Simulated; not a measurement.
# Grüneisen parameters and expansion of ZrO2 (Cubic zirconia, Fm-3m), part 2 of 4

Which modes of ZrO2 (Cubic zirconia) drive its thermal expansion?

DFT LDA, scalar-relativistic, plane waves, PAW.

So far. Step 2 (A first coarse run): The start is under -6.7 GPa at this level and looks like an insulator or semiconductor on this mesh. Step 4 (Tight relaxation): The residual pressure is -0.0083 GPa, small enough for phonons.

The database entry behind the starting cell differs from later determinations by our own check (about 0.5 % short), so it need not match the best structure at ambient conditions.

### Step 5. Lattice dynamics at this volume, V/V0 1

The same q-mesh and k-mesh are kept at every volume, so that much of their error can cancel in the differences.

input.yaml reads:

```yaml
crystal:
  lattice:
    - [0.0, 2.513113702, 2.513113702]
    - [2.513113702, 0.0, 2.513113702]
    - [2.513113702, 2.513113702, 0.0]
  atoms:
    - { symbol: Zr, position: [0.0, 0.0, 0.0] }
    - { symbol: O, position: [0.25, 0.25, 0.25] }
    - { symbol: O, position: [0.75, 0.75, 0.75] }
kpoints:
  mp_grid: { grid: [8, 8, 8] }
hamiltonian:
  xc: lda
scf:
  occupations: { method: fixed }
output:
  eigenvalues: true
phonons:
  method: dfpt
  dielectric: true
  rigid_motions: translations
  qmesh: [4, 4, 4]
  temperatures: { t_max: 1000, t_step: 50 }
  qpath:
    path:
      - [[0.0, 0.0, 0.0], [0.5, 0.0, 0.5], [0.625, 0.25, 0.625]]
      - [[0.375, 0.375, 0.75], [0.0, 0.0, 0.0], [0.5, 0.5, 0.5], [0.5, 0.25, 0.75], [0.5, 0.0, 0.5]]
    npoints: 10
```

Run with:

```bash
$ dft run input.yaml --threads 8 --pin off --max-ram 30720MiB --backend cpu --events-out ev --progress --plain --runs-dir out
```

Numbers of over 12 decimals in the logs are rounded to 6 here.

What it wrote:

```text
Warning: phonons: the dynamical matrix that this run interpolates holds no multipole term above the dipole-dipole one, and a site of this crystal is no centre of inversion, so its interpolated transverse optical and acoustic branches and sound speeds can stay off near Gamma, and the density of states and the thermodynamics with them. What a run solves at a wave vector of phonons.qpoints, Gamma apart, where the deck admits one, is free of this, and under fd what a larger phonons.supercell samples
[...]
Crystal: 3 atoms, lattice volume = 31.744 Å³
Basis set: ecut = 420 eV, 609 PW (Γ), exchange–correlation on 48×48×48 points (8 copies of the dense FFT grid, shifted against one another)
Bands: 16, of which v1, the nominal top of the filled ones, is band 12 counted from 1 (11 counted from 0)
Symmetry: 48 space group operations
k-points: 95 of 512 (irreducible under 4 space group operations, time reversal used)
[...]
SCF iter   1: F=—  HF=-5193.570284 eV  |F-HF|=—  |Δ(HF+E_count)|=         —  Δρ=1.68e-2  dr2=7.81e-2  ethr=1.77e-3  ⟨swp⟩=4.0  Hψ=6661  notcnv=0  defer=188
[...]
SCF iter   7: F=-5193.550367 eV  HF=-5193.550367 eV  |F-HF|=3.27e-11  |Δ(HF+E_count)|=  4.62e-10  Δρ=6.15e-7  dr2=6.04e-11  ethr=1.00e-12  ⟨swp⟩=6.2  Hψ=9525  notcnv=0
SCF 1 converged in 7 iterations: F = -5193.550367 eV  dr2 = 6.04e-11
[...]
DFPT response loops at Γ: preconditioner auto → none (the input reference at scf.mixing.eps_inf says where Resta's filter doesn't serve); β = 0.50; Broyden in place of MSR1
NSCF: frozen V_eff on 29 k-points
[...]
DFPT response loops at q = (0, 0, -0.5) (fractional): preconditioner auto → Resta (q_TF=auto, 2.604 Å⁻¹)  ε∞=4.2 (no band partly filled); β = 1.00, the filter's whole step (`scf.mixing.beta` (0.50) is not read by the response loops at its default; to damp them type it under 1.00, their step now; it binds the ground state too); Broyden in place of MSR1
[...]
SCF converged after 7 iterations
Free energy (F): -5193.550367 eV
[...]
Internal energy: -5193.550367 eV  (E = F + TS)
E sigma→0 (E₀):  -5193.550367 eV
Fermi energy:    12.412239 eV
[...]
--- Band table (eV; the first three rows and the last of 95) ---
  k-point 0: bands = [... 8 lower, 6.9093, 11.8572, 11.8572, 11.8572, 15.7603, 15.7603, 19.0704, 22.2686]
  k-point 1: bands = [... 8 lower, 7.3684, 11.4823, 11.5545, 11.5545, 16.0800, 16.0800, 19.5367, 21.6930]
  k-point 2: bands = [... 8 lower, 8.4301, 10.7362, 11.0410, 11.0410, 16.5340, 16.5340, 19.4030, 21.5521]
  k-point 94: bands = [... 8 lower, 9.9509, 9.9509, 10.9791, 12.1984, 16.9200, 17.0956, 19.0535, 19.0535]
--- Phonons (Γ-DFPT): 2 representative perturbations + reference, on 95 of 512 k-points (Σ response iterations 6) ---
  k mesh reduced under 4 symmetry operations, with k and −k counted as one. Each operation leaves every solved perturbation unchanged. A smaller set is not considered because the run solves the response to a homogeneous field
  ASR residual: 3.981e-4 → 0.000e0 eV/Å²; symmetrization residual: 9.044e-7 eV/Å²
  ASR residual per site (eV/Å²): 9.39e-5 3.98e-4 3.98e-4
  Γ frequencies (cm⁻¹): 0.00 0.00 0.00 265.18 265.18 265.18 580.91 580.91 580.91
  ε∞ (high-frequency dielectric tensor):
        5.803734     0.000000    -0.000000
        0.000000     5.803734     0.000000
        0.000000     0.000000     5.803734
  ε⁰ (static dielectric tensor: ions relaxed, cell fixed):
       36.459281     0.000000    -0.000000
        0.000000    36.459281     0.000000
       -0.000000     0.000000    36.459281
  ε⁰ − ε∞ (ionic part):
       30.655547     0.000000    -0.000000
        0.000000    30.655547     0.000000
       -0.000000     0.000000    30.655547
  softest optical mode at Γ: 265.18 cm⁻¹; the repairs (sum rule, projections) moved no ω² at Γ by more than (2.63 cm⁻¹)²
  Born effective charges Z* (e; rows j = field, columns β = displacement):
    site 0:
         5.73961   -0.00000   -0.00000
         0.00000    5.73961   -0.00000
        -0.00000    0.00000    5.73961
    site 1:
        -2.86980    0.00000   -0.00000
        -0.00000   -2.86980    0.00000
        -0.00000   -0.00000   -2.86980
    site 2:
        -2.86980   -0.00000    0.00000
         0.00000   -2.86980   -0.00000
         0.00000   -0.00000   -2.86980
  Z* charge neutrality: 2.864e-6 e pre-enforcement
  k-mesh period / interband length: 28.4 Å / 1.39 Å = 20.50 at k = (0.0000, 0.0000, 0.0000), direct gap 3.903 eV — 14 or more, which is no proof of convergence
  optical modes at Γ without the LO–TO term, one row a degenerate level:
      ω (cm⁻¹)  modes    IR ((D/Å)²/amu)
        265.18      3            96.2513
        580.91      3             0.0000
  optical modes at Γ + LO–TO along q̂ = [1.0000, 0.0000, 0.0000]:
      ω (cm⁻¹)  modes    IR ((D/Å)²/amu)
        265.18      2            64.1675
        580.91      3             0.0000
        664.64      1            32.0838
  optical modes at Γ + LO–TO along q̂ = [0.0000, 1.0000, 0.0000]:
      ω (cm⁻¹)  modes    IR ((D/Å)²/amu)
        265.18      2            64.1675
        580.91      3             0.0000
        664.64      1            32.0838
  optical modes at Γ + LO–TO along q̂ = [0.0000, 0.0000, 1.0000]:
      ω (cm⁻¹)  modes    IR ((D/Å)²/amu)
        265.18      2            64.1675
        580.91      3             0.0000
        664.64      1            32.0838
--- Phonons (arbitrary-q DFPT): 8 irreducible q on the 4×4×4 mesh ---
  q = [0.0000, 0.0000, 0.0000] (star 1, of the zone-centre solve; hermiticity 1.49e-7, symmetrization 4.51e-9): -0.00 -0.00 -0.00 265.18 265.18 265.18 580.91 580.91 580.91
  q = [0.0000, 0.0000, 0.2500] (star 8, 2 solved perturbations on 288 of 512 k-point pairs; hermiticity 4.97e-8, symmetrization 2.48e-8): 108.39 108.39 198.80 332.71 332.71 539.17 556.60 556.60 638.38
[...]
q = [0.0000, 0.2500, 0.2500] (star 6, 4 solved perturbations in 528 linear systems a pass and spin channel, the states on 164 of 512 k-point pairs; hermiticity 2.75e-8, symmetrization 5.55e-9): 104.88 104.88 268.96 272.68 272.68 437.68 575.80 575.80 677.16
[...]
sum rule: each row above includes the acoustic sum rule's correction from the zone centre's row sums; it moved no ω² by more than (2.60 cm⁻¹)²
  mesh force constants: q→R imaginary residual 5.52e-18; ASR residual 3.981e-4 → 0.000e0 eV/Å²; symmetrization residual 7.105e-15 eV/Å²
  interpolated dispersion: 63 rows × 9 modes
  density of states and harmonic sums: on the 24×24×24 q-mesh, interpolated from the force constants of a 4×4×4 supercell (with the dipole–dipole term)
  largest difference from the sums on the solved wave vectors: F 9.91e-3 eV, S 1.28e-5 and C_V 3.86e-6 eV/K
  zero-point energy: 0.206906 eV/cell   skipped modes (ω ≤ 0): 34, of them read as no rigid motion or as one in doubt: 31 (6.141e-2 modes/cell left out, lowest -190.49 cm⁻¹)   left out of the sums: 6.85e-3 of the cell's modes: C_V's classical limit lies that fraction below 3 k_B per atom; for a crystal, a wire or a layer, F and S can be off by more, and a phonons.interpolated_qmesh denser along its periods is the remedy for the sampling
```

The job ended after 30 s (8 threads of Arm Neoverse V2, shared host; peak memory 0.99 GiB).

Numbers from this step:

```
lowest frequency on the path : -190.5 cm⁻¹
point group                  : m-3m
highest frequency            : 692.3 cm⁻¹
```

LO-TO term included. The phonon branches at the labelled points (cm⁻¹):

| point | branch 1 | branch 2 | branch 3 | branch 4 | branch 5 | branch 6 | branch 7 | branch 8 | branch 9 |
| --- | --- | --- | --- | --- | --- | --- | --- | --- | --- |
| Γ | 0 | 0 | 0 | 265 | 265 | 581 | 581 | 581 | 665 |
| halfway | 105 | 105 | 269 | 273 | 273 | 438 | 576 | 576 | 677 |
| X | -190 | 139 | 139 | 320 | 320 | 360 | 563 | 563 | 692 |
| halfway | -159 | 138 | 164 | 314 | 337 | 355 | 557 | 567 | 687 |
| U | 46 | 134 | 215 | 289 | 354 | 379 | 537 | 573 | 674 |
| jump to K | 46 | 134 | 215 | 289 | 354 | 379 | 537 | 573 | 674 |
| halfway | 120 | 125 | 239 | 266 | 399 | 491 | 524 | 586 | 640 |
| Γ | 0 | 0 | 0 | 265 | 265 | 581 | 581 | 581 | 665 |
| halfway | 108 | 108 | 199 | 333 | 333 | 539 | 557 | 557 | 638 |
| L | 127 | 127 | 268 | 410 | 410 | 516 | 516 | 516 | 594 |
| halfway | 132 | 206 | 230 | 310 | 355 | 452 | 497 | 582 | 643 |
| W | 95 | 145 | 258 | 264 | 264 | 468 | 468 | 602 | 667 |
| halfway | -128 | 141 | 183 | 296 | 325 | 381 | 538 | 581 | 682 |
| X | -190 | 139 | 139 | 320 | 320 | 360 | 563 | 563 | 692 |

The phonon branches as a text plot (rows in cm⁻¹):

```
    674 |*******************        ******              *********
    637 |                   ********      *****     ****
    600 |                    *****             *****   *******
    564 |********************     ************     ****       ***
    527 |   *            ***    **          *********       **
    490 |    **             *****                 ** ****  *
    453 |      *            ****                    ********
    416 |                  * ** *               *****       *
    380 |       *        ****                 **   * *       **
    343 |        **********      *          **      ***       ***
    306 |       ***********       ***     **          ***   *****
    269 |*********         ***************     ******   ******
    233 |    **           ** ** *            **      ****  **
    196 |   *           **       *          *        ****    *
    159 |             **    ****  **       *       **    ********
    122 |  *   *******************  *     * **************     **
     85 |    **                  ****    ***              **
     49 | ***             *         **  **
     12 |**                          ****
    -25 |
    -62 |                *                                  *
    -99 |                                                    *
   -135 |           *   *                                     *
   -172 |            ***                                       **
         Γ           X  U|K            Γ         L        W     X
```

The phonon density of states has structure finer than the step of the table below, so its rows give means over 25 cm⁻¹, whole bins alone (the curve runs from -195 to 695 cm⁻¹). Peaks (cm⁻¹: height): 135.0: 0.0553, 275.0: 0.0266, 575.0: 0.0476, 665.0: 0.0206.

Tetrahedra on 24 24 24, mean over bins of 10 cm⁻¹. Phonon density of states against wavenumber; means over each step:

| wavenumber (cm⁻¹) | phonon density of states (1/cm⁻¹/cell) |
| --- | --- |
| -175 | 2.3e-4 |
| -150 | 4.0e-4 |
| -125 | 4.4e-4 |
| -100 | 4.0e-4 |
| -75 | 3.2e-4 |
| -50 | 2.7e-4 |
| -25 | 2.8e-4 |
| 0 | 3.1e-4 |
| 25 | 5.9e-4 |
| 50 | 0.00149 |
| 75 | 0.00330 |
| 100 | 0.00741 |
| 125 | 0.0339 |
| 150 | 0.0211 |
| 175 | 0.0110 |
| 200 | 0.00642 |
| 225 | 0.00913 |
| 250 | 0.0191 |
| 275 | 0.0227 |
| 300 | 0.0198 |
| 325 | 0.0150 |
| 350 | 0.0132 |
| 375 | 0.0116 |
| 400 | 0.0114 |
| 425 | 0.00957 |
| 450 | 0.0101 |
| 475 | 0.00644 |
| 500 | 0.0119 |
| 525 | 0.0140 |
| 550 | 0.0170 |
| 575 | 0.0338 |
| 600 | 0.00855 |
| 625 | 0.00688 |
| 650 | 0.0179 |
| 675 | 0.0129 |

The modes has structure finer than the step of the table below, so its rows give means over 50 cm⁻¹, whole bins alone (the curve runs from -195 to 723 cm⁻¹). Peaks (cm⁻¹: height): O 284.0: 0.0156, 578.4: 0.0386, 659.2: 0.0185; Zr 134.0: 0.0465, 249.4: 0.0143.

Phonopy on the run's constants, 19x19x19 mesh, Gaussian sigma 6.6 cm⁻¹. Table of modes by wavenumber; means over each step; values in 1/cm⁻¹/cell:

| wavenumber (cm⁻¹) | O | Zr |
| --- | --- | --- |
| -150 | 4.1e-4 | 8.0e-8 |
| -100 | 4.2e-4 | 6.0e-6 |
| -50 | 4.0e-4 | 1.1e-5 |
| 0 | 1.7e-4 | 4.4e-5 |
| 50 | 4.8e-4 | 9.7e-4 |
| 100 | 0.00171 | 0.00901 |
| 150 | 0.00274 | 0.0218 |
| 200 | 0.00169 | 0.00587 |
| 250 | 0.00696 | 0.0109 |
| 300 | 0.0135 | 0.00629 |
| 350 | 0.0101 | 0.00285 |
| 400 | 0.0103 | 6.3e-4 |
| 450 | 0.00856 | 3.2e-4 |
| 500 | 0.0111 | 7.8e-5 |
| 550 | 0.0202 | 5.5e-5 |
| 600 | 0.0140 | 1.0e-4 |
| 650 | 0.0143 | 0.00102 |

Born charge (rows field, columns displacement) (e), principal values of the symmetric part by kind of site:

| atom | atoms with these values | low | middle | high | mean |
| --- | --- | --- | --- | --- | --- |
| Zr1 | 1 | 5.74 | 5.74 | 5.74 | 5.74 |
| O2 | 2 | -2.87 | -2.87 | -2.87 | -2.87 |

In full for O2:

```
-2.87  0.00  0.00
 0.00 -2.87  0.00
 0.00  0.00 -2.87
```

ε∞:

```
5.80 0.00 0.00
0.00 5.80 0.00
0.00 0.00 5.80
```

No LO-TO term. The modes at Γ (shares of kinetic energy by element, %):

| mode | frequency (cm⁻¹) | symmetry | Zr % | O % |
| --- | --- | --- | --- | --- |
| 1 | 0.0 | T1u | 74 | 26 |
| 2 | 0.0 | T1u | 74 | 26 |
| 3 | 0.0 | T1u | 74 | 26 |
| 4 | 265.2 | T1u | 26 | 74 |
| 5 | 265.2 | T1u | 26 | 74 |
| 6 | 265.2 | T1u | 26 | 74 |
| 7 | 580.9 | T2g | 0 | 100 |
| 8 | 580.9 | T2g | 0 | 100 |
| 9 | 580.9 | T2g | 0 | 100 |

Displacements in mode 4 (265.2 cm⁻¹), the largest set to 1:
```
Zr1  0.00 -0.35  0.17
O2   0.00  1.00 -0.50
O3   0.00  1.00 -0.50
```

Displacements in mode 7 (580.9 cm⁻¹), the largest set to 1:
```
Zr1  0.00  0.00  0.00
O2  -0.02 -0.03 -1.00
O3   0.02  0.03  1.00
```

The lowest solved frequency is -190 cm⁻¹, so the cell is unstable here and gives no valid free energy.

### Step 6. Single point at a scaled cell, V/V0 1.015

Symmetry fixes every atom, so a single point at the scaled cell gives the energy and pressure of this member.

input.yaml, the sections that differ from step 5:

```yaml
crystal:
  lattice:
    - [0.0, 2.5256169611, 2.5256169611]
    - [2.5256169611, 0.0, 2.5256169611]
    - [2.5256169611, 2.5256169611, 0.0]
  atoms:
    - { symbol: Zr, position: [0.0, 0.0, 0.0] }
    - { symbol: O, position: [0.25, 0.25, 0.25] }
    - { symbol: O, position: [0.75, 0.75, 0.75] }
output:
  forces: true
  stress: true
  eigenvalues: true
# kpoints, hamiltonian, scf: as in step 5
# phonons: removed
```

What it wrote:

```text
[...]
Crystal: 3 atoms, lattice volume = 32.221 Å³
Basis set: ecut = 420 eV, 609 PW (Γ)
Bands: 16, of which v1, the nominal top of the filled ones, is band 12 counted from 1 (11 counted from 0)
Symmetry: 48 space group operations
[...]
k-points: 29 of 512
[...]
SCF iter   1: F=—  HF=-5193.564833 eV  |F-HF|=—  |Δ(HF+E_count)|=         —  Δρ=1.69e-2  dr2=8.03e-2  ethr=1.77e-3  ⟨swp⟩=4.0  Hψ=2021  notcnv=0  defer=58
[...]
SCF iter   6: F=-5193.544496 eV  HF=-5193.544496 eV  |F-HF|=1.32e-9  |Δ(HF+E_count)|=   4.97e-9  Δρ=5.18e-6  dr2=3.40e-9  ethr=2.89e-10  ⟨swp⟩=4.1  Hψ=2295  notcnv=0
SCF 1 converged in 6 iterations: F = -5193.544496 eV  dr2 = 3.40e-9
[...]
SCF converged after 6 iterations
Free energy (F): -5193.544496 eV
[...]
Internal energy: -5193.544496 eV  (E = F + TS)
E sigma→0 (E₀):  -5193.544496 eV
Fermi energy:    12.162841 eV
[...]
--- Stress (GPa, compression-positive) ---
       -3.922318       0.000000      -0.000000
        0.000000      -3.922318       0.000000
       -0.000000      -0.000000      -3.922318
  P = ⅓ Tr σ = -3.9223 GPa (-39.223 kbar)
--- Band table (eV; the first three rows and the last of 29) ---
  k-point 0: bands = [... 8 lower, 6.7489, 11.6135, 11.6135, 11.6135, 15.4716, 15.4716, 18.7086, 21.8347]
  k-point 1: bands = [... 8 lower, 7.1953, 11.2382, 11.3157, 11.3157, 15.7818, 15.7818, 19.1778, 21.2749]
  k-point 2: bands = [... 8 lower, 8.2313, 10.4937, 10.8084, 10.8084, 16.2226, 16.2226, 19.0513, 21.1387]
  k-point 28: bands = [... 8 lower, 9.7259, 9.7259, 10.7490, 11.9537, 16.6045, 16.7704, 18.6710, 18.6710]
```

Run time: 0.8 s. Hardware: 8 threads; peak memory 0.3 GiB; 1.6 s of CPU time.

Numbers from this step:

| Property | Result |
| --- | --- |
| pressure | -3.922 GPa |
| gap on the k-mesh | 3.309 eV |
| volume per atom | 10.74 Å³ |

At this level the gap is 3.31 eV on the k-mesh of the self-consistent run, which can miss the band edges.

### Step 7. Phonons, V/V0 1.015

Phonons at this volume give one point of F(V, T); meshes stay fixed along the series.

input.yaml, the sections that differ from step 6:

```yaml
output:
  eigenvalues: true
phonons:
  method: dfpt
  dielectric: true
  rigid_motions: translations
  qmesh: [4, 4, 4]
  temperatures: { t_max: 1000, t_step: 50 }
  qpath:
    path:
      - [[0.0, 0.0, 0.0], [0.5, 0.0, 0.5], [0.625, 0.25, 0.625]]
      - [[0.375, 0.375, 0.75], [0.0, 0.0, 0.0], [0.5, 0.5, 0.5], [0.5, 0.25, 0.75], [0.5, 0.0, 0.5]]
    npoints: 10
# crystal, kpoints, hamiltonian, scf: as in step 6
```

What it wrote:

```text
[...]
Crystal: 3 atoms, lattice volume = 32.221 Å³
Basis set: ecut = 420 eV, 609 PW (Γ), exchange–correlation on 48×48×48 points (8 copies of the dense FFT grid, shifted against one another)
Bands: 16, of which v1, the nominal top of the filled ones, is band 12 counted from 1 (11 counted from 0)
Symmetry: 48 space group operations
[...]
ω (cm⁻¹)  modes    IR ((D/Å)²/amu)
[...]
652.77      1            32.0387
  optical modes at Γ + LO–TO along q̂ = [0.0000, 0.0000, 1.0000]:
      ω (cm⁻¹)  modes    IR ((D/Å)²/amu)
        248.29      2            64.0773
        567.86      3             0.0000
        652.77      1            32.0387
--- Phonons (arbitrary-q DFPT): 8 irreducible q on the 4×4×4 mesh ---
[...]
interpolated dispersion: 63 rows × 9 modes
[...]
[key lines of the parts left out:]
SCF converged after 7 iterations
Free energy (F): -5193.544498 eV
Fermi energy:    12.162826 eV
```

Elapsed: 30 s, on 8 threads; peak memory 0.99 GiB.

The lowest solved frequency is -202 cm⁻¹, so the cell is unstable here and gives no valid free energy. The highest zone-centre mode (no LO–TO term) moved by -2.2 % for a volume change of +1.5 %.

### Step 8. Single point at a scaled cell, V/V0 0.985

Symmetry fixes every atom, so a single point at the scaled cell gives the energy and pressure of this member.

The cell differs from the one that the last finished run ended in (a 3.572 → 3.536 Å, b 3.572 → 3.536 Å, c 3.572 → 3.536 Å).

input.yaml, the sections that differ from step 7:

```yaml
crystal:
  lattice:
    - [0.0, 2.5004847768, 2.5004847768]
    - [2.5004847768, 0.0, 2.5004847768]
    - [2.5004847768, 2.5004847768, 0.0]
  atoms:
    - { symbol: Zr, position: [0.0, 0.0, 0.0] }
    - { symbol: O, position: [0.25, 0.25, 0.25] }
    - { symbol: O, position: [0.75, 0.75, 0.75] }
output:
  forces: true
  stress: true
  eigenvalues: true
# kpoints, hamiltonian, scf: as in step 7
# phonons: removed
```

What it wrote:

```text
[...]
Crystal: 3 atoms, lattice volume = 31.268 Å³
Basis set: ecut = 420 eV, 609 PW (Γ)
Bands: 16, of which v1, the nominal top of the filled ones, is band 12 counted from 1 (11 counted from 0)
Symmetry: 48 space group operations
[...]
k-points: 29 of 512
[...]
--- Band table (eV; the first three rows and the last of 29) ---
  k-point 0: bands = [... 8 lower, 7.0741, 12.1079, 12.1079, 12.1079, 16.0562, 16.0562, 19.4413, 22.7149]
  k-point 1: bands = [... 8 lower, 7.5467, 11.7330, 11.7997, 11.7997, 16.3858, 16.3858, 19.9045, 22.1229]
  k-point 2: bands = [... 8 lower, 8.6349, 10.9852, 11.2798, 11.2798, 16.8534, 16.8534, 19.7629, 21.9766]
  k-point 28: bands = [... 8 lower, 10.1831, 10.1831, 11.2158, 12.4502, 17.2440, 17.4296, 19.4468, 19.4468]
[key lines of the parts left out:]
SCF converged after 6 iterations
Free energy (F): -5193.544295 eV
Fermi energy:    12.669602 eV
P = ⅓ Tr σ = 4.2280 GPa (42.280 kbar)
```

Elapsed: 0.29 s, on 8 threads; peak memory 0.3 GiB; 1 s of CPU time.

The run ends at a pressure of 4.23 GPa.

[end of part 2 of 4]

[Logs are printed without paths, hosts, clocks, repeated set-up lines and the standing remarks that a program may print on its own settings, such as how far it seeks lower states.]

[Hosts, paths, dates, database ids (printed as entryN), source tags and the programs' standing remarks are cut or masked in the printed files.]

[A step with changed settings may run another functional than the one named; its input shows which.]

[Of the runs on displaced cells, only some may be shown.]
